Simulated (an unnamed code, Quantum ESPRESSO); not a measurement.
# K2Se (Fm-3m): Raman and infrared activity, part 3 of 3

Which lines does K2Se (Fm-3m) show in Raman and infrared spectra?

Quantum ESPRESSO 8.0 development, patched; DFT LDA, scalar-relativistic, plane waves, PseudoDojo norm-conserving pseudopotentials.

So far, mean static dielectric tensor (ions relaxed, fixed cell): step 6 (modes with the sum rule) 5.79.

**10. Cross-check with the unnamed code**

A second program on the same cell, potentials, cutoff and meshes tests the implementation of the phonon response, not its convergence. Its field response is summed in its own way. Its k mesh is centred on Γ.

This step: DFT LDA, scalar-relativistic, plane waves, PseudoDojo norm-conserving pseudopotentials (unnamed code).

Contents of input.yaml:

```yaml
crystal:
  lattice:
    - [-3.725547038, 0.0, 3.725547038]
    - [0.0, 3.725547038, 3.725547038]
    - [-3.725547038, 3.725547038, 0.0]
  atoms:
    - { symbol: K, position: [0.75, 0.75, 0.75] }
    - { symbol: K, position: [0.25, 0.25, 0.25] }
    - { symbol: Se, position: [0.0, 0.0, 0.0] }
kpoints:
  mp_grid: { grid: [6, 6, 6] }
hamiltonian:
  xc: lda
  pseudopotentials: { kind: nc, accuracy: standard }
scf:
  occupations: { method: fixed }
output:
  eigenvalues: true
basis:
  ecutwfc: 1061.244
phonons:
  method: dfpt
  dielectric: true
  rigid_motions: translations
  raman: true
```

Run with:

```sh
> dft run input.yaml --threads 8 --pin off --max-ram 16384MiB --backend cpu --events-out ev --progress --plain --runs-dir out
```

Log:

```text
Warning: basis.ecutwfc = 1061.244 eV is below the records' recommended 1170.089609 eV, and the density's cutoff is lower with it unless basis.ecutrho_ratio is high enough to keep the records' density cutoff: compare with a run at a higher cutoff
Engine: dft, aarch64-unknown-linux-gnu
Pseudopotentials: kind: nc
Pseudopotential: K, nc, valence charge 9, recommended cutoff 979.609905 eV (normal), K.nc.paw (PseudoDojo's, or run here from an input of PseudoDojo's; its table is named by hamiltonian.pseudopotentials.accuracy)
Pseudopotential: Se, nc, valence charge 16, recommended cutoff 1170.089609 eV (normal), Se.nc.paw (PseudoDojo's, or run here from an input of PseudoDojo's; its table is named by hamiltonian.pseudopotentials.accuracy)
Functional definition: SPW92
  exchange = slater_x
  correlation = pw_c
Crystal: 3 atoms, lattice volume = 103.419 Å³
Basis set: ecut = 1061.244 eV, 7991 PW (Γ), exchange–correlation on 120×120×120 points (8 copies of the dense FFT grid, shifted against one another)
Bands: 21, of which v1, the nominal top of the filled ones, is band 17 counted from 1 (16 counted from 0)
Symmetry: 48 space group operations
k-points: 46 of 216 (irreducible under 4 space group operations, time reversal used)
Non-local potential: K, projectors of the file, l = 0: 2, l = 1: 2, l = 2: 2
Non-local potential: Se, projectors of the file, l = 0: 2, l = 1: 2, l = 2: 2
Initial density: superposition of atomic densities (chi_scale 0.1, normalization cell, long waves kept (reshape's long-wave potential 0.00 eV rms))
Initial wavefunctions: pseudopotential atomic-orbital guess
Functional: x = slater, c = lda
SCF iter   1: F=—  HF=-4931.555744 eV  |F-HF|=—  |Δ(HF+E_count)|=         —  Δρ=6.06e-2  dr2=5.96e0  ethr=3.10e-3  ⟨swp⟩=7.4  Hψ=4623  notcnv=0  defer=80
preconditioner: auto → none  [insulator: Δε(μ)=1.117 eV  Ē_g=14.040 eV  n_scr=14 (ndim 8)  ℏωp=16.3 eV  f_vac=0.010  ε∞_Penn≈2.4]
SCF iter   2: F=—  HF=-4929.582581 eV  |F-HF|=—  |Δ(HF+E_count)|=    1.97e0  Δρ=1.98e-2  dr2=9.46e-1  ethr=3.10e-3  ⟨swp⟩=4.8  Hψ=2888  notcnv=0  defer=82
SCF iter   3: F=—  HF=-4929.304914 eV  |F-HF|=—  |Δ(HF+E_count)|=   2.78e-1  Δρ=8.32e-3  dr2=7.15e-2  ethr=2.78e-3  ⟨swp⟩=3.2  Hψ=1345  notcnv=0  defer=82
SCF iter   4: F=—  HF=-4929.286611 eV  |F-HF|=—  |Δ(HF+E_count)|=   1.83e-2  Δρ=1.31e-3  dr2=1.31e-3  ethr=2.10e-4  ⟨swp⟩=3.0  Hψ=1837  notcnv=0  defer=87
SCF iter   5: F=—  HF=-4929.286391 eV  |F-HF|=—  |Δ(HF+E_count)|=   2.20e-4  Δρ=2.75e-4  dr2=3.67e-5  ethr=3.86e-6  ⟨swp⟩=3.8  Hψ=1878  notcnv=0  defer=89
SCF iter   6: F=—  HF=-4929.286362 eV  |F-HF|=—  |Δ(HF+E_count)|=   2.92e-5  Δρ=2.41e-5  dr2=8.51e-7  ethr=1.08e-7  ⟨swp⟩=3.0  Hψ=1573  notcnv=0  defer=87
SCF iter   7: F=—  HF=-4929.286594 eV  |F-HF|=—  |Δ(HF+E_count)|=   2.32e-4  Δρ=3.88e-6  dr2=7.00e-9  ethr=2.50e-9  ⟨swp⟩=3.5  Hψ=1822  notcnv=0  defer=78
SCF iter   8: F=—  HF=-4929.286594 eV  |F-HF|=—  |Δ(HF+E_count)|=   4.13e-9  Δρ=4.24e-7  dr2=1.87e-10  ethr=2.06e-11  ⟨swp⟩=2.2  Hψ=1825  notcnv=0  defer=78
SCF iter   9: F=-4929.286594 eV  HF=-4929.286594 eV  |F-HF|=2.73e-12  |Δ(HF+E_count)|=  1.36e-11  Δρ=4.93e-8  dr2=1.97e-12  ethr=1.00e-12  ⟨swp⟩=17.8  Hψ=9215  notcnv=0
SCF 1 converged in 9 iterations: F = -4929.286594 eV  dr2 = 1.97e-12
NSCF: frozen V_eff on 3 k-points
DFPT response loops at Γ: preconditioner auto → none (the input reference at scf.mixing.eps_inf says where Resta's filter doesn't serve); β = 0.50; Broyden in place of MSR1
── the response to a field inside a basis, on 6×6×6 k-points: an SCF that follows is theirs, and a resumed run solves both again ──
Bands: 18, of which v1, the nominal top of the filled ones, is band 17 counted from 1 (16 counted from 0)
k-points: 28
Initial density: handed on by an earlier stage of this run
Initial wavefunctions: pseudopotential atomic-orbital guess (no wavefunctions were taken with the density)
Eigensolver: Dense (28 Hₖ)
SCF iter   1: F=—  HF=-4929.280703 eV  |F-HF|=—  |Δ(HF+E_count)|=         —  Δρ=1.56e-4  dr2=4.13e-6  ethr=1.00e-1
preconditioner: auto → none  [insulator: Δε(μ)=2.163 eV  Ē_g=12.260 eV  n_scr=14 (ndim 8)  ℏωp=16.3 eV  f_vac=0.168  ε∞_Penn≈2.8]
SCF iter   2: F=—  HF=-4929.280701 eV  |F-HF|=—  |Δ(HF+E_count)|=   1.84e-6  Δρ=6.27e-5  dr2=5.30e-7  ethr=1.22e-8
SCF iter   3: F=—  HF=-4929.280701 eV  |F-HF|=—  |Δ(HF+E_count)|=   1.52e-7  Δρ=1.14e-5  dr2=7.83e-8  ethr=1.56e-9
SCF iter   4: F=—  HF=-4929.280701 eV  |F-HF|=—  |Δ(HF+E_count)|=   2.03e-8  Δρ=6.10e-6  dr2=3.32e-9  ethr=2.30e-10
SCF iter   5: F=-4929.280701 eV  HF=-4929.280701 eV  |F-HF|=1.82e-12  |Δ(HF+E_count)|=  9.04e-10  Δρ=4.56e-7  dr2=3.15e-11  ethr=9.76e-12
SCF 1 converged in 5 iterations: F = -4929.280701 eV  dr2 = 3.15e-11
DFPT response loops at Γ: mixed as the last ones told, above
DFPT response loops at Γ: mixed as the last ones told, above
SCF converged after 9 iterations
Free energy (F): -4929.286594 eV
Harris-Foulkes:  -4929.286594 eV  (|F-HF|=2.73e-12)
Internal energy: -4929.286594 eV  (E = F + TS)
E sigma→0 (E₀):  -4929.286594 eV
Fermi energy:    3.321407 eV
--- Per-component energies (eV) ---
  E_band       = -625.293434
  E_kinetic    = 2690.822489
  E_local      = -4640.370645  (includes V_loc(G=0)·N_el)
  E_nonlocal   = -1150.448472
  E_hartree    = 1628.760598
  E_xc         = -989.285424
  E_vxc        = -782.817952  (∫ρ·V_xc dr)
  E_ewald      = -2468.765139
  E_smearing   = -0.000000  (= −TS)
  E_closure    = -0.000000  (closes the sum)
  Σ components = -4929.286594   (vs F -4929.286594, Δ=0.00e0)
--- Band table (eV; the first three rows and the last of 46) ---
  k-point 0: bands = [... 13 lower, -6.8559, 3.0932, 3.0932, 3.0932, 5.3968, 8.4761, 8.4761, 10.7633]
  k-point 1: bands = [... 13 lower, -6.7852, 2.8637, 3.1312, 3.1312, 6.0192, 8.5116, 8.5116, 10.0898]
  k-point 2: bands = [... 13 lower, -6.6567, 2.6216, 3.2077, 3.2077, 7.0997, 8.6631, 8.6631, 8.9878]
  k-point 45: bands = [... 13 lower, -6.5449, 2.4113, 3.3214, 3.3214, 6.5014, 8.2095, 9.6017, 10.1036]
--- Phonons (Γ-DFPT): 2 representative perturbations + reference, on 46 of 216 k-points (Σ response iterations 7) ---
  k mesh reduced under 4 symmetry operations, with k and −k counted as one. Each operation leaves every solved perturbation unchanged. A smaller set is not considered because the run solves the response to a homogeneous field
  ASR residual: 1.189e-4 → 0.000e0 eV/Å²; symmetrization residual: 1.435e-5 eV/Å²
  ASR residual per site (eV/Å²): 3.89e-5 3.89e-5 1.19e-4
  Γ frequencies (cm⁻¹): 0.00 0.00 0.00 127.39 127.39 127.39 133.47 133.47 133.47
  ε∞ (high-frequency dielectric tensor):
        3.427938    -0.000000    -0.000000
       -0.000000     3.427938     0.000000
       -0.000000     0.000000     3.427938
  ε⁰ (static dielectric tensor: ions relaxed, cell fixed):
        5.784262     0.000000    -0.000000
        0.000000     5.784262     0.000000
       -0.000000     0.000000     5.784262
  ε⁰ − ε∞ (ionic part):
        2.356324     0.000000    -0.000000
        0.000000     2.356324     0.000000
       -0.000000     0.000000     2.356324
  softest optical mode at Γ: 127.39 cm⁻¹; the repairs (sum rule, projections) moved no ω² at Γ by more than (1.14 cm⁻¹)²
  Born effective charges Z* (e; rows j = field, columns β = displacement):
    site 0:
         0.93093    0.00000    0.00000
        -0.00000    0.93093    0.00000
        -0.00000   -0.00000    0.93093
    site 1:
         0.93093    0.00000   -0.00000
         0.00000    0.93093   -0.00000
        -0.00000   -0.00000    0.93093
    site 2:
        -1.86186   -0.00000   -0.00000
        -0.00000   -1.86186    0.00000
         0.00000    0.00000   -1.86186
  Z* charge neutrality: 5.205e-4 e pre-enforcement
  solved inside a basis spanned on kpoints, on 6×6×6 k-points transformed towards the longest dipole: ε∞ is read to err by 7.6e-3, Z* by 1.8e-2 e (field_mesh: kpoints solves on kpoints); Z* is corrected for what the basis lacks
  Raman tensors (in the event stream and the table raman_tensors.tsv): an entry may err by 8.7e-3 Å², one of the second-order susceptibility by 9.3e-20 pm/V (basis, points and sum rule); their sum over the sites missed zero by 8.142e-16 Å² ahead of its enforcement
  optical modes at Γ without the LO–TO term, one row a degenerate level:
      ω (cm⁻¹)  modes    IR ((D/Å)²/amu)  static Raman (Å⁴/amu)  depolarisation
        127.39      3             0.0000                 0.0339           0.750
        133.47      3             6.1064                 0.0000               —
  optical modes at Γ + LO–TO along q̂ = [1.0000, 0.0000, 0.0000]:
      ω (cm⁻¹)  modes    IR ((D/Å)²/amu)  static Raman (Å⁴/amu)  depolarisation
        127.39      3             0.0000                 0.0339           0.750
        133.47      2             4.0709                 0.0000               —
        173.38      1             2.0355                 0.0000               —
  optical modes at Γ + LO–TO along q̂ = [0.0000, 1.0000, 0.0000]:
      ω (cm⁻¹)  modes    IR ((D/Å)²/amu)  static Raman (Å⁴/amu)  depolarisation
        127.39      3             0.0000                 0.0339           0.750
        133.47      2             4.0709                 0.0000               —
        173.38      1             2.0355                 0.0000               —
  optical modes at Γ + LO–TO along q̂ = [0.0000, 0.0000, 1.0000]:
      ω (cm⁻¹)  modes    IR ((D/Å)²/amu)  static Raman (Å⁴/amu)  depolarisation
        127.39      3             0.0000                 0.0339           0.750
        133.47      2             4.0709                 0.0000               —
        173.38      1             2.0355                 0.0000               —
```

It took 2.4 min on 8 threads of Arm Neoverse V1, shared host; peak memory 3.8 GiB.

This step gave:

```yaml
sum_rule_residual_before_enforcement: 1.19e-4 eV/Å²
miss_of_the_charge_sum_rule: 5.20e-4 e
estimated_error_of_the_dielectric_tensor: 0.007619
estimated_error_of_the_born_charges: 0.01804 e
mean_high_frequency_dielectric_constant: 3.428
largest_born_charge_in_size_third_of_the_trace: 1.862 e
mean_static_dielectric_constant: 5.784
highest_mode_moved_by_the_lo_to_term: 173.4 cm⁻¹
```

Transverse modes. Lines of the infrared spectrum (strongest = 100):

| position (cm⁻¹) | label | IR intensity ((D/Å)²/amu), degenerate modes summed, relative |
| --- | --- | --- |
| 127 | T2g | 0.0 |
| 134 | T1u | 100 |

Activity x (w_L - w)^4 (n + 1)/w, 532 nm, 300 K. Lines of the Raman spectrum (strongest = 100):

| position (cm⁻¹) | label | Stokes intensity, strongest 100 |
| --- | --- | --- |
| 127 | T2g | 100 |
| 134 | T1u | 0.0 |

**11. Side by side: QE PseudoDojo and the unnamed code, PseudoDojo**

Numbers from this step:

| Item | Value |
| --- | --- |
| root-mean-square difference | 0.01 cm⁻¹ |
| largest difference | 0.01 cm⁻¹ |

Frequencies side by side, by row:

```
q (reciprocal lattice)  mode  QE PseudoDojo (cm⁻¹)  unnamed, PseudoDojo (cm⁻¹)
                 0 0 0     1                     0                          0
                 0 0 0     2                     0                          0
                 0 0 0     3                     0                          0
                 0 0 0     4                 127.4                      127.4
                 0 0 0     5                 127.4                      127.4
                 0 0 0     6                 127.4                      127.4
                 0 0 0     7                 133.5                      133.5
                 0 0 0     8                 133.5                      133.5
                 0 0 0     9                 133.5                      133.5
```

The two runs side by side. Further quantities:

| quantity | QE PseudoDojo | unnamed code, PseudoDojo |
| --- | --- | --- |
| mean ε∞ | 3.431 | 3.428 |
| largest Born charge in size (e; the first before, the second after the charge sum rule) | 1.861 | 1.862 |
| summed IR intensity ((D/Å)²/amu) | 6.102 | 6.106 |
| summed Raman activity (Å⁴/amu) | 0.03 | 0.03 |

At the zone centre the largest difference (acoustic modes at Γ apart) is 0.007 % of the highest mode.

**12. Summary of results**

- space group after relaxation: Fm-3m
- volume per atom: 34.5 Å³
- gap on the k-mesh: 2.08 eV
- highest optical zone-centre mode (no LO-TO term): 133.5 cm⁻¹
- lowest optical zone-centre mode: 127.4 cm⁻¹
- highest mode moved by the LO-TO term: 173.3 cm⁻¹
- mean high-frequency dielectric constant: 3.43
- largest Born charge in size (third of the trace): 1.86 e
- mean static dielectric constant: 5.79
- imaginary optical modes at the zone centre (no q mesh in this session): none
- largest difference from the unnamed code, PseudoDojo: 0.01 cm⁻¹

What this shows: The largest Raman activity of K2Se (Fm-3m) lies at 127 cm⁻¹ and the strongest infrared line at 133 cm⁻¹ (transverse modes). At the LDA level the optical modes of K2Se (Fm-3m) at the zone centre (no LO-TO term) run from 127 to 133 cm⁻¹. Along the directions run, the highest mode that the macroscopic field moves lies at 173 cm⁻¹. Lattice motion raises the mean dielectric constant from 3.431 to 5.785. The Raman intensities rest on static tensors of the transverse modes; green light lies near or above this gap, where resonance changes them. The Born charge of Se is -1.861 e against a formal charge of -2, close to the ionic value. Of the 6 optical modes, 3 are Raman active alone and 3 are infrared active alone; inversion symmetry keeps the two sets apart. QE PseudoDojo and the unnamed code, PseudoDojo agree to 0.01 cm⁻¹ (0.007 % of the highest mode compared) on all solved modes but the acoustic ones at Γ, without the LO-TO term. These are harmonic frequencies at zero temperature: anharmonic shifts and linewidths and thermal expansion are left out. The relaxation ran at 78 Ry, under the 86 Ry recommended for these files; the stress of so short a basis can leave the cell about one per cent too small. The unnamed code warns that the cutoff lies 9 % under the one recommended for these files; agreement at one cutoff is not convergence. The build is a development version in which the Raman tensors of release 7.5 are mended; dynmat.x leaves out the electro-optic term of LO lines.

[Host names and launcher messages were left out of these logs when they were recorded.]

[Logs are printed without paths, hosts, clocks, repeated set-up lines and the standing remarks that a program may print on its own settings, such as how far it seeks lower states.]

[Hosts, paths, dates, database ids (printed as entryN), source tags and the programs' standing remarks are cut or masked in the printed files.]
